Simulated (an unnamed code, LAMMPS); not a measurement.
**What do other settings change for liquid calcium in ammonia at 230 K (111 atoms)?**

Density of this cell: 0.660 g/cm³. The cell holds 111 atoms: 27 N, 81 H and 3 Ca. Cell: a = 11.343 Å, b = 11.343 Å, c = 11.343 Å, α = 90.0°, β = 90.0°, γ = 90.0°. 27 NH3, 3 Ca placed at random, at 0.66 g/cm³; overlaps pushed apart, then 10 ps at 330 K with divalent ions of Li, Roberts, Chakravorty and Merz (J. Chem. Theory Comput. 9, 2733 (2013)); MMFF94 bonds, angles, torsions, charges and radii (Halgren, J. Comput. Chem. 17, 490 (1996)) in harmonic and 12-6 forms; charges of ions scaled by 0.5. Snapshot after 20 ps at 230 K and fixed volume.

Geometry: as built.

Reference run: Kohn-Sham DFT, PBE, PAW (set soft_2), plane waves (unnamed code), cutoff 420 eV, Γ point, fermi-dirac smearing of 0.025 eV.

| Item | Value |
| --- | --- |
| r.m.s. force component | 0.8596 eV/Å |
| pressure | 1.955 GPa |
| spacing of highest filled and lowest empty level | 0.0369 eV |
| SCF cycles | 17 |
| time | 30 s on 4 threads of Arm Neoverse N1, shared host |

In doubt: the hybrid run may have settled on a false gap or state (in some of the runs), so the values of those runs are not to be relied on.

**Question.** The same geometry is run again with each of these changes. How far do the results move, and how long does each run take?
- support functions high
- k-mesh 2×2×2
- JTH PAW set (1320 eV)
- functional HSE06
- r2SCAN+rVV10 (500 eV)
- cutoff 250 eV

Differences are against the plane-wave reference (Kohn-Sham DFT, PBE, PAW (set soft_2), plane waves), whose r.m.s. force component is 0.860 eV/Å. Energies are set beside the reference only for runs with its functional, potentials and electron count. The program adds a Pulay correction for the finite basis to its stress, so pressure follows the cutoff otherwise than in a code without one. Times are for 4 threads of Arm Neoverse N1, shared host. The reference's time includes ELF and grids, which some other runs skip.

| run | Δ force, r.m.s. (meV/Å) | share of r.m.s. force (%) | Δ energy (meV/atom) | Δ pressure (GPa) | cycles | time | host memory (GiB) |
| --- | --- | --- | --- | --- | --- | --- | --- |
| reference | - | - | - | - | 17 | 30 s | 1.4 |
| support functions high | 8.93 | 1.04 | -4.59 | -0.0475 | 20 | 6.9 min | 4.4 |
| k-mesh 2×2×2 | 51.1 | 5.95 | -7.02 | 0.0577 | 11 | 3.1 min | 6.6 |
| JTH PAW set (1320 eV) | 8.73 | 1.02 | - | 0.0178 | 23 | 4.4 min | 7.3 |
| functional HSE06 | 249 | 29.0 | - | -1.37 | 57 | 23 min | 3.1 |
| r2SCAN+rVV10 (500 eV) | 181 | 21.1 | - | -1.62 | 19 | 6.1 min | 4.8 |
| cutoff 250 eV | 64.2 | 7.47 | 317 | -0.180 | 18 | 15 s | 0.79 |

Among the changes of functional, dispersion, potentials or spin set against this reference that can be judged, r2SCAN+rVV10 (500 eV) moves the forces most, by 181 meV/Å r.m.s. (21 %). Left aside, for changing more than the model or being in doubt: functional HSE06 (249 meV/Å). Among numerical settings the force difference runs from 8.9 meV/Å (support functions high) to 64 meV/Å (cutoff 250 eV). The tighter setting k-mesh 2×2×2 moves forces by 5.9 %, so the reference isn't converged in that respect. At 111 atoms the run with support functions high takes roughly 14 times the time of plane waves (whose run also made extra analyses, so the like-for-like ratio is larger), in 20 SCF cycles against 17. Differences between support functions and plane waves include what basis error the plane-wave run still has. 

[Hosts, paths, dates, database ids (printed as entryN), source tags and the programs' standing remarks are cut or masked in the printed files.]

[The MMFF94 radii named for the starting cell were scaled by 0.96; in molecules described by MMFF94, hydrogen bound to N, O or S took a small fixed 12-6 site in their place.]
